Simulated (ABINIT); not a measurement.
CdS (Greenockite), treated twice.

The database entry behind the starting cell differs from later determinations by our own check (about 0.35 % long), so it need not match the best structure at ambient conditions.

The structure is hexagonal, space group P6_3mc (No. 186). Conventional cell: a = 4.150 Å, b = 4.150 Å, c = 6.737 Å, α = 90.00°, β = 90.00°, γ = 120.00°. Nearest to Cd lie 4 S at 2.53 to 2.54 Å. Nearest to S lie 4 Cd at 2.53 to 2.54 Å. Farther neighbours and most contacts between anions are not listed.

```
Cd S
1.0
     4.15000    0.00000    0.00000
    -2.07500    3.59401    0.00000
     0.00000    0.00000    6.73700
Cd S
2 2
Direct
  0.33333 0.66667 0.00000
  0.66667 0.33333 0.50000
  0.33333 0.66667 0.37500
  0.66667 0.33333 0.87500
```

The cell and positions come from the Crystallography Open Database and are kept as given unless a step says otherwise.

The first (ABINIT, G0W0 on PBE, norm-conserving files, 3×3×2 mesh, 119 bands, screening to 106.1 eV, Godby-Needs plasmon pole) moved the gap on the mesh from 1.20 eV to 2.03 eV.

What gap does the second give (ABINIT, evGW0 on PBE, norm-conserving files, 3×3×2 mesh, 119 bands, screening to 106.1 eV, Godby-Needs plasmon pole, carried to self-consistency)?

2.17 eV, that is +0.14 eV from the first. Updating the levels in G widens the gap a little.

The 3×3×2 mesh is coarse for this cell, which bears on the long-range parts of exchange and screening.

The many-body steps are scalar-relativistic: spin-orbit coupling is not in them.

Wall times in the study that this comes from, which may hold more runs than are used here (ABINIT, PBE, CdS, 4 atoms, cutoff 47 Ha), all on 8 MPI ranks of Arm Neoverse V2, shared host:

| run | k-mesh | bands | screening cutoff | frequencies | runs | wall time |
| --- | --- | --- | --- | --- | --- | --- |
| SCF | 6×6×4 | – | – | – | 1 | 51 s |
| states at fixed density | 3×3×2 | 129 | – | – | 1 | 55 s |
| screening | 3×3×2 | 119 | 3.9 Ha | plasmon pole | 1 | 22 s |
| G0W0 self-energy | 3×3×2 | 119 | 3.9 Ha | plasmon pole | 1 | 3.9 s |
| evGW0 self-energy, one cycle | 3×3×2 | 119 | 3.9 Ha | plasmon pole | 3 | 63 to 65 s each |

Each time is that of one step. Some steps read the files of earlier runs, which need not all be listed here.

[Paths, hosts, dates, memory and timing lines, banners, echoed tables and standing remarks are left out of the program output.]

[Logs are printed without paths, hosts, clocks, repeated set-up lines and the standing remarks that a program may print on its own settings, such as how far it seeks lower states.]

[Runs of the session that timed out or met a known fault of the program may be left out.]

[Hosts, paths, dates, database ids (printed as entryN), source tags and the programs' standing remarks are cut or masked in the printed files.]

[G0W0 gaps are taken among the corrected bands and points alone; a level outside them can change the order at an edge.]

[Where the unnamed code stands beside ABINIT at settings called matched, ABINIT's density can come from a denser mesh and the files from another edition; pairs whose starting gaps differed by over 0.03 eV were left out, so agreement reads better than it is.]
